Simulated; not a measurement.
# How the geometry moves the gap of CdTe (F-43m)

Wanted: the change of the gap of CdTe (F-43m) on relaxing cell and ions.

Calculated with an electronic-structure code; PBE, HSE06 and G0W0, plane waves, PAW.

**The experiments to reproduce.**

- Gap 1.48 ± 0.02 eV: direct optical gap from Tauc analysis, 1.5 h deposition; UV-vis diffuse reflectance; film (electrodeposited 1.5 h on FTO, Te-rich) (“Electrodeposition of CdTe Thin Films for Solar Energy Water Splitting”, 2020, pmc:7177234).

- Gap 1.592 eV: near-band-edge L1 bound-exciton energy extrapolated to 0 K (Varshni), slightly below the true gap; temperature-dependent photoluminescence; 0 K; bulk crystal (vertical Bridgman single crystal) (“Photoluminescence characteristics of Cd1-xMnxTe single crystals grown by the vertical Bridgman method”, 2012, pmc:3275455).

- Gap 1.32 ± 0.02 eV: direct optical gap from Tauc analysis, 2.5 h deposition; UV-vis diffuse reflectance; film (electrodeposited 2.5 h on FTO, nearly stoichiometric) (“Electrodeposition of CdTe Thin Films for Solar Energy Water Splitting”, 2020, pmc:7177234).

## Step 1: The starting structure

The structure is cubic, space group F-43m (No. 216). The conventional cell has a = 6.480 Å, b = 6.480 Å, c = 6.480 Å, α = 90.00°, β = 90.00°, γ = 90.00°. Nearest to Cd lie 4 Te at 2.81 Å. Nearest to Te lie 4 Cd at 2.81 Å. Farther neighbours and most contacts between anions are not listed.

The cell and positions come from the Crystallography Open Database and are kept as given unless a step says otherwise. Spin-orbit coupling is left out unless a step names it. The default PAW set here is soft_1. Its files were made with PBE.

## Step 2: PBE bands at the given cell

The cheap functional maps the bands first; the places of the edges decide which points the dearer methods must see.

This step: DFT, PBE, plane waves, PAW.

File input.yaml:

```yaml
crystal:
  lattice:
    - [0.0, 3.24, 3.24]
    - [3.24, 0.0, 3.24]
    - [3.24, 3.24, 0.0]
  atoms:
    - { symbol: Cd, position: [0.0, 0.0, 0.0] }
    - { symbol: Te, position: [0.25, 0.25, 0.25] }
kpoints:
  mp_grid: { grid: [6, 6, 6] }
  band_path:
    path:
      - [[0.0, 0.0, 0.0], [-0.5, -0.5, 0.0], [-0.375, -0.375, 0.25]]
      - [[-0.375, 0.0, 0.375], [0.0, 0.0, 0.0], [0.0, 0.0, 0.5], [-0.5, -0.25, 0.25], [-0.5, -0.5, 0.0]]
    npoints: 10
hamiltonian:
  xc: pbe
  pseudopotentials: { kind: paw, paw: { folder: "./paw" } }
scf:
  occupations: { method: fermi_dirac, width: 0.02 }
  n_extra_bands: 4
output:
  eigenvalues: true
  write_density: true
  write_potential: true
  elf: true
  volumetric_format: npy
```

Command:

```console
> dft run input.yaml --threads 3 --pin off --max-ram 92160MiB --backend cuda --events-out ev --progress --plain --runs-dir out --devices 1 --max-vram 13GiB
```

Numbers of over 12 decimals in the logs are rounded to 6 here.

The log of the run:

```text
scf.n_extra_bands = 4 over 18 filled bands (N_el = 36.0): the run solves 22 bands
GPUs: using 1 of 1 available (devices: 1).
Engine: dft, x86_64-unknown-linux-gnu
Pseudopotentials: kind: paw
Pseudopotential: Cd, paw, valence charge 20, recommended cutoff 420 eV (normal), <dir>
Pseudopotential: Te, paw, valence charge 16, recommended cutoff 420 eV (normal), <dir>
Functional definition: PBE
  parameter kappa = 0.804
  parameter beta = 0.066725
  exchange = pbe_x(kappa = kappa, mu = beta*pi^2/3)
  correlation = pbe_c(beta = beta)
device memory: the entry about to start is reckoned to put 0.9 GiB on a device that reports 60.1 GiB free (of which the cap on the GPU budget leaves the run 13.0 GiB)
GPU FFT provider: cuFFT
GPU libraries: cuBLAS 13.8.2, cuFFT 12.4.0, cuSOLVER 12.3.4
Crystal: 2 atoms, lattice volume = 68.024 Å³
Basis set: ecut = 420 eV, 1363 PW (Γ)
Bands: 22, of which v1, the nominal top of the filled ones, is band 18 counted from 1 (17 counted from 0)
Symmetry: 24 space group operations
Space group: F-43m (ITA 216), of the structure as read, at distance tolerance 4.1e-5 Å
k-points: 16 of 216 (time reversal used)
Non-local potential: Cd, projectors of the file, l = 0: 3, l = 1: 2, l = 2: 2, l = 3: 1
Non-local potential: Te, projectors of the file, l = 0: 2, l = 1: 2, l = 2: 2, l = 3: 1
PAW form: soft (Blöchl's): semilocal exchange-correlation on the pseudo side does not see the compensation charge
PAW one-centre angular grid: Cd, 590 points (default); XC on 64 Gauss nodes
PAW one-centre angular grid: Te, 590 points (default); XC on 64 Gauss nodes
Initial density: superposition of atomic densities (chi_scale 0.1, normalization cell, long waves kept (reshape's long-wave potential 0.00 eV rms))
Initial wavefunctions: pseudopotential atomic-orbital guess
GPU buffer pool allocated for 32768 grid points (all kernels)
GPU transforms: local potential and band sums: pruned to the plane-wave sphere, on 30×32×32
Functional: x = pbe(κ = 0.804, μ = 0.219515), c = pbe(β = 0.066725)
SCF iter   1: F=—  HF=-15235.488854 eV  |F-HF|=—  |Δ(HF+E_count)|=         —  Δρ=2.12e-2  dr2=2.10e-1  ethr=3.10e-3  ⟨swp⟩=7.4  Hψ=1783  notcnv=0
preconditioner: auto → none  [insulator: Δε(μ)=0.675 eV  Ē_g=11.592 eV  σ=0.020 eV  W_gap=1.00  n_scr=14 (ndim 8)  ℏωp=19.1 eV  f_vac=0.156  D(μ)=0.00/eV (n_scr^D=0)  ε∞_Penn≈3.7]
SCF iter   2: F=—  HF=-15235.463223 eV  |F-HF|=—  |Δ(HF+E_count)|=   2.56e-2  Δρ=8.93e-3  dr2=4.54e-2  ethr=5.84e-4  ⟨swp⟩=4.0  Hψ=889  notcnv=0
SCF iter   3: F=—  HF=-15235.465304 eV  |F-HF|=—  |Δ(HF+E_count)|=   2.08e-3  Δρ=4.38e-3  dr2=8.07e-3  ethr=1.26e-4  ⟨swp⟩=3.0  Hψ=578  notcnv=0
SCF iter   4: F=—  HF=-15235.466284 eV  |F-HF|=—  |Δ(HF+E_count)|=   9.80e-4  Δρ=5.57e-4  dr2=7.90e-5  ethr=2.24e-5  ⟨swp⟩=2.0  Hψ=672  notcnv=0
SCF iter   5: F=—  HF=-15235.467134 eV  |F-HF|=—  |Δ(HF+E_count)|=   8.50e-4  Δρ=1.13e-4  dr2=5.78e-6  ethr=2.19e-7  ⟨swp⟩=2.9  Hψ=658  notcnv=0
SCF iter   6: F=—  HF=-15235.467136 eV  |F-HF|=—  |Δ(HF+E_count)|=   1.21e-6  Δρ=3.01e-5  dr2=4.85e-7  ethr=1.61e-8  ⟨swp⟩=2.0  Hψ=580  notcnv=0
SCF iter   7: F=-15235.467136 eV  HF=-15235.467136 eV  |F-HF|=1.59e-8  |Δ(HF+E_count)|=   4.53e-8  Δρ=3.66e-6  dr2=8.42e-9  ethr=2.78e-10  ⟨swp⟩=5.0  Hψ=1311  notcnv=0
SCF 1 converged in 7 iterations: F = -15235.467136 eV  dr2 = 8.42e-9
[...]
device memory: the entry about to start is reckoned to put 1.4 GiB on a device that reports 61.1 GiB free (of which the cap on the GPU budget leaves the run 13.0 GiB)
NSCF: frozen V_eff on 62 k-points, pencils in batches of 32, up to order 100
SCF converged after 7 iterations
Free energy (F): -15235.467136 eV
Harris-Foulkes:  -15235.467136 eV  (|F-HF|=1.59e-8)
Internal energy: -15235.467136 eV  (E = F + TS)
E sigma→0 (E₀):  -15235.467136 eV
Fermi energy:    7.857116 eV
--- Per-component energies (eV) ---
  E_band       = -789.880258
  E_kinetic    = 613.183141
  E_local      = -5808.770180  (includes V_loc(G=0)·N_el)
  E_nonlocal   = 186.526598
  E_hartree    = 2736.515601
  E_xc         = -278.895471
  E_vxc        = -297.905830  (∫ρ·V_xc dr)
  E_paw        = -8772.002933  (= ΣΔE_a)
  E_vpaw       = -955.943558  (= ΣTr[D̂ρ^β])
  E_aug_tail   = 0.000394  (compensation charges beyond the density's cutoff)
  E_ewald      = -3912.024287
  E_smearing   = -0.000000  (= −TS)
  E_closure    = 0.000000  (closes the sum)
  Σ components = -15235.467136   (vs F -15235.467136, Δ=0.00e0)
--- Band table (eV; the first three rows and the last of 16) ---
  k-point 0: bands = [... 14 lower, -0.5605, 7.4608, 7.4608, 7.4608, 8.2315, 12.0777, 12.0777, 12.0777]
  k-point 1: bands = [... 14 lower, -0.5616, 5.7263, 7.2331, 7.2331, 9.3199, 12.1928, 12.4162, 12.4162]
  k-point 2: bands = [... 14 lower, -0.4578, 3.8833, 6.8520, 6.8520, 9.3927, 12.7029, 12.7029, 13.7219]
  k-point 15: bands = [... 14 lower, -0.0069, 3.2455, 5.2505, 5.3428, 11.1786, 11.2574, 14.1561, 14.4546]
```

It took 17 s on 1 × NVIDIA H100 80GB HBM3 (shared by 6 runs) with 3 threads of AMD EPYC 7R13 (Zen 3), shared host; peak memory 0.95 GiB.

Reading the cycles: dr2 is the Hartree energy of the density residual (eV), the measure of convergence; HF is the Harris–Foulkes estimate of the energy, which meets the free energy F at convergence.

This step gave:

```yaml
filled_bands: 18
gap: 0.7707 eV
valence_top_at: Γ
conduction_bottom_at: Γ
least_direct_gap: 0.7707 eV
```

The gap is direct, at Γ.

## Step 3: The relaxed cell

Cell and ions were relaxed with PBE; that run is not shown. It left this cell:

Symmetry: F-43m, No. 216, cubic system. The conventional cell has a = 6.620 Å, b = 6.620 Å, c = 6.620 Å, α = 90.00°, β = 90.00°, γ = 90.00°. Cd has 4 Te at 2.87 Å nearest. Nearest to Te lie 4 Cd at 2.87 Å. Farther neighbours and most contacts between anions are not listed.

## Step 4: PBE at the relaxed cell

The cell differs from the one that the last finished run ended in (a 4.582 → 4.681 Å, b 4.582 → 4.681 Å, c 4.582 → 4.681 Å).

input.yaml, as its differences from that of step 2:

```diff
@@ -2,5 +2,5 @@
   lattice:
-    - [0.0, 3.24, 3.24]
-    - [3.24, 0.0, 3.24]
-    - [3.24, 3.24, 0.0]
+    - [0.0, 3.3098036022, 3.3098036022]
+    - [3.3098036022, 0.0, 3.3098036022]
+    - [3.3098036022, 3.3098036022, 0.0]
   atoms:
```

The log of the run:

```text
[...]
GPUs: using 1 of 1 available (devices: 1).
[...]
GPU FFT provider: cuFFT
GPU libraries: cuBLAS 13.8.2, cuFFT 12.4.0, cuSOLVER 12.3.4
Crystal: 2 atoms, lattice volume = 72.516 Å³
Basis set: ecut = 420 eV, 1411 PW (Γ)
Bands: 22, of which v1, the nominal top of the filled ones, is band 18 counted from 1 (17 counted from 0)
Symmetry: 24 space group operations
[...]
Fermi energy:    6.889487 eV
[...]
--- Band table (eV; the first three rows and the last of 16) ---
  k-point 0: bands = [... 14 lower, -1.2798, 6.5885, 6.5885, 6.5885, 7.1685, 11.2399, 11.2399, 11.2399]
  k-point 1: bands = [... 14 lower, -1.2806, 4.9321, 6.3894, 6.3894, 8.2897, 11.2886, 11.5504, 11.5504]
  k-point 2: bands = [... 14 lower, -1.1763, 3.2569, 6.0517, 6.0517, 8.4365, 11.8326, 11.8326, 12.6692]
  k-point 15: bands = [... 14 lower, -0.8096, 2.6678, 4.6127, 4.7156, 10.1791, 10.4390, 13.1492, 13.4882]
[key lines of the parts left out:]
SCF converged after 7 iterations
Free energy (F): -15235.501633 eV
```

Wall time 12 s (1 × NVIDIA H100 80GB HBM3 (shared by 6 runs) with 3 threads); peak memory 0.94 GiB.

This step gave:

```
gap                  : 0.5801 eV
valence top at       : Γ
conduction bottom at : Γ
least direct gap     : 0.5801 eV
```

The gap is direct, at Γ.

## Step 5: HSE06 at the relaxed cell

HSE06 mixes in a quarter of exact exchange at short range. Exchange couples all pairs of k points, which makes a full band path dear, so levels are read on the mesh and at chosen points.

This step: DFT, HSE06, plane waves, PAW.

File input.yaml:

```yaml
crystal:
  lattice:
    - [0.0, 3.3098036022, 3.3098036022]
    - [3.3098036022, 0.0, 3.3098036022]
    - [3.3098036022, 3.3098036022, 0.0]
  atoms:
    - { symbol: Cd, position: [0.0, 0.0, 0.0] }
    - { symbol: Te, position: [0.25, 0.25, 0.25] }
kpoints:
  mp_grid: { grid: [4, 4, 4] }
  band_path:
    path:
      - [0.0, 0.0, 0.0]
      - [-0.5, -0.5, 0.0]
      - [-0.375, -0.375, 0.25]
      - [-0.375, 0.0, 0.375]
      - [0.0, 0.0, 0.5]
      - [-0.5, -0.25, 0.25]
    npoints: 1
hamiltonian:
  xc: hse06
  pseudopotentials: { kind: paw, paw: { folder: "./paw" } }
scf:
  occupations: { method: fixed }
  n_extra_bands: 4
output:
  eigenvalues: true
```

The log of the run:

```text
[...]
GPUs: using 1 of 1 available (devices: 1).
[...]
davidson cushion auto → on  (no smearing: the cushion is to keep the highest requested band from converging to the state above it; pin scf.eigensolver.cushion to override)
[...]
GPU FFT provider: cuFFT
GPU libraries: cuBLAS 13.8.2, cuFFT 12.4.0, cuSOLVER 12.3.4
Crystal: 2 atoms, lattice volume = 72.516 Å³
Basis set: ecut = 420 eV, 1411 PW (Γ)
[...]
E sigma→0 (E₀):  -15243.753453 eV
Fermi energy:    6.116503 eV
[...]
--- Band table (eV; the first three rows and the last of 8) ---
  k-point 0: bands = [... 14 lower, -3.1323, 6.1165, 6.1165, 6.1165, 7.5467, 11.6090, 11.6090, 11.6090]
  k-point 1: bands = [... 14 lower, -3.1266, 3.4499, 5.7160, 5.7160, 8.8242, 12.1507, 12.1507, 12.2289]
  k-point 2: bands = [... 14 lower, -2.7244, 1.7568, 5.3826, 5.3826, 8.6863, 12.1781, 12.1781, 13.9797]
  k-point 7: bands = [... 14 lower, -2.4938, 1.9901, 3.8744, 4.0543, 11.1223, 11.5440, 12.5318, 13.2602]
[key lines of the parts left out:]
Free energy (F): -15243.753453 eV
```

It took 15 s on 1 × NVIDIA H100 80GB HBM3 (shared by 6 runs) with 3 threads; peak memory 1 GiB.

Numbers from this step:

| Item | Value |
| --- | --- |
| gap | 1.430 eV |
| valence top at | Γ |
| conduction bottom at | Γ |
| least direct gap | 1.430 eV |

The gap stands +0.85 eV against PBE.

## Step 6: G0W0 at the relaxed cell

Now the one-shot GW correction: screening in the RPA, then the self-energy of the levels asked for.

This step: G0W0 on PBE, plane waves, PAW.

File input.yaml:

```yaml
crystal:
  lattice:
    - [0.0, 3.3098036022, 3.3098036022]
    - [3.3098036022, 0.0, 3.3098036022]
    - [3.3098036022, 3.3098036022, 0.0]
  atoms:
    - { symbol: Cd, position: [0.0, 0.0, 0.0] }
    - { symbol: Te, position: [0.25, 0.25, 0.25] }
kpoints:
  mp_grid: { grid: [4, 4, 4] }
hamiltonian:
  xc: pbe
  pseudopotentials: { kind: paw, paw: { folder: "./paw" } }
scf:
  occupations: { method: fixed }
gw:
  n_empty_bands: 216
  ecut_chi: 120
  qp_bands: [v2, c2]
  qp_kpoints: band_edges
  screening: { model: contour_deformation }
```

The log of the run:

```text
GPUs: using 1 of 1 available (devices: 1).
[...]
GPU FFT provider: cuFFT
GPU libraries: cuBLAS 13.8.2, cuFFT 12.4.0, cuSOLVER 12.3.4
Crystal: 2 atoms, lattice volume = 72.516 Å³
Basis set: ecut = 420 eV, 1411 PW (Γ)
Bands: 22, of which v1, the nominal top of the filled ones, is band 18 counted from 1 (17 counted from 0)
Symmetry: 24 space group operations
[...]
k-points: 8 of 64 (time reversal used)
[...]
3    20      9.9872    -5.7656    -3.8166    -9.4598  0.7432     9.8657     9.8648  root
     6    17      4.9515   -15.4248     2.0486   -12.7914  0.6991     4.3294     4.3667  root ?
     6    18      4.9515   -15.4248     2.0486   -12.7914  0.6991     4.3294     4.3667  root ?
     6    19      9.2759    -8.0501    -3.8053   -11.8775  0.7366     9.2981     9.2980  root
     6    20      9.3451    -5.5543    -3.6107    -8.9869  0.7496     9.1687     9.1670  root
[key lines of the parts left out:]
SCF converged after 7 iterations
Free energy (F): -15235.450264 eV
Fermi energy:    6.610889 eV
```

Wall time 14 s (1 × NVIDIA H100 80GB HBM3 (shared by 6 runs) with 3 threads); peak memory 1.2 GiB; 7.1 s of CPU time.

This step gave:

```
bands summed                                 : 234
RPA ε∞ on this mesh (eigenvalues)            : 44.24, 44.24, 44.24
plane waves in the screening matrix          : 181
G0W0 gap on the mesh                         : 1.106 eV
k of the valence top                         : 0, 0, 0
k of the conduction bottom                   : 0, 0, 0
starting gap on the mesh                     : 0.5678 eV
least direct G0W0 gap on the computed points : 1.106 eV
```

The gap on the mesh goes from 0.57 eV to 1.11 eV, a correction of +0.54 eV. Between the two edge states, bare exchange in place of the xc potential would open the gap by 5.83 eV, and correlation takes back 5.29 eV.

## Step 7: G0W0 at the given cell

input.yaml, the sections that differ from step 6:

```yaml
crystal:
  lattice:
    - [0.0, 3.24, 3.24]
    - [3.24, 0.0, 3.24]
    - [3.24, 3.24, 0.0]
  atoms:
    - { symbol: Cd, position: [0.0, 0.0, 0.0] }
    - { symbol: Te, position: [0.25, 0.25, 0.25] }
gw:
  n_empty_bands: 203
  ecut_chi: 120
  qp_bands: [v2, c2]
  qp_kpoints: band_edges
  screening: { model: contour_deformation }
# kpoints, hamiltonian, scf: as in step 6
```

The log of the run:

```text
GPUs: using 1 of 1 available (devices: 1).
[...]
GPU FFT provider: cuFFT
GPU libraries: cuBLAS 13.8.2, cuFFT 12.4.0, cuSOLVER 12.3.4
Crystal: 2 atoms, lattice volume = 68.024 Å³
Basis set: ecut = 420 eV, 1363 PW (Γ)
Bands: 22, of which v1, the nominal top of the filled ones, is band 18 counted from 1 (17 counted from 0)
Symmetry: 24 space group operations
[...]
k-points: 8 of 64 (time reversal used)
[...]
1    20     12.6353    -6.7439    -4.3103   -11.1248  0.7354    12.7061    12.7059  root
[...]
6    17      5.6167   -15.6897     2.0668   -12.9983  0.7148     4.9517     4.9921  root
     6    18      5.6167   -15.6897     2.0668   -12.9983  0.7148     4.9517     4.9921  root
     6    19     10.0843    -5.9179    -3.6168    -9.3846  0.7623     9.9352     9.9342  root
     6    20     10.1522    -8.1022    -3.8110   -11.9523  0.7517    10.1914    10.1913  root
[key lines of the parts left out:]
SCF converged after 7 iterations
Free energy (F): -15235.410497 eV
Fermi energy:    7.483641 eV
```

The job ended after 16 s (1 × NVIDIA H100 80GB HBM3 (shared by 6 runs) with 3 threads; peak memory 1.2 GiB).

Numbers from this step:

| Property | Result |
| --- | --- |
| bands summed | 221 |
| RPA ε∞ on this mesh (eigenvalues) | 26.22, 26.22, 26.22 |
| plane waves in the screening matrix | 181 |
| G0W0 gap on the mesh | 1.366 eV |
| k of the valence top | 0, 0, 0 |
| k of the conduction bottom | 0, 0, 0 |
| starting gap on the mesh | 0.7600 eV |
| least direct G0W0 gap on the computed points | 1.366 eV |

The gap on the mesh goes from 0.76 eV to 1.37 eV, a correction of +0.61 eV. Between the two edge states, bare exchange in place of the xc potential would open the gap by 6.00 eV, and correlation takes back 5.39 eV.

## Step 8: Together

G0W0 rows are gaps on the mesh, lowered by the amount that the mesh misses the start's edges, a rough step that assumes the same correction there.

| level | given cell (eV) | relaxed cell (eV) | change (eV) |
| --- | --- | --- | --- |
| PBE | 0.77 | 0.58 | −0.19 |
| HSE06 | - | 1.43 | - |
| G0W0@PBE | 1.37 | 1.11 | −0.26 |

## Step 9: Summary of results

- volume change: +6.6 %
- PBE, given cell: 0.77 eV
- PBE, relaxed cell: 0.58 eV
- HSE06, relaxed cell: 1.43 eV
- G0W0@PBE, relaxed cell: 1.11 eV
- G0W0@PBE, given cell: 1.37 eV
- known limits: not at the basis limit; mesh may overstate the screening; no spin-orbit coupling; coarse k mesh

**Reading.** Relaxation changes the volume by +6.6 % and the gap by −0.19 eV (PBE) and −0.26 eV (G0W0@PBE). Bands and cutoff are finite, so the gap is not at the basis limit. The miss can reach some tenths of an eV and take either sign; the mesh is an error of its own. The 4×4×4 mesh is coarse for this cell (its supercell is 18 Å along the shortest edge). The RPA ε∞ on it, from the PBE start, is 26.22; such meshes misread the long-range screening, most where the gap is narrow. The RPA ε∞ on this mesh reaches over 25; with a narrow direct gap a coarse mesh can overstate it, and the correction is then too small. The many-body steps are scalar-relativistic: spin-orbit coupling is not in them.

[Paths, hosts, dates, memory and timing lines, banners, echoed tables and standing remarks are left out of the program output.]

[Logs are printed without paths, hosts, clocks, repeated set-up lines and the standing remarks that a program may print on its own settings, such as how far it seeks lower states.]

[Runs of the session that timed out or met a known fault of the program may be left out.]

[Cells called generated may have been cut or substituted from an entry of the Crystallography Open Database or the Materials Project.]

[Hosts, paths, dates, database ids (printed as entryN), source tags and the programs' standing remarks are cut or masked in the printed files.]
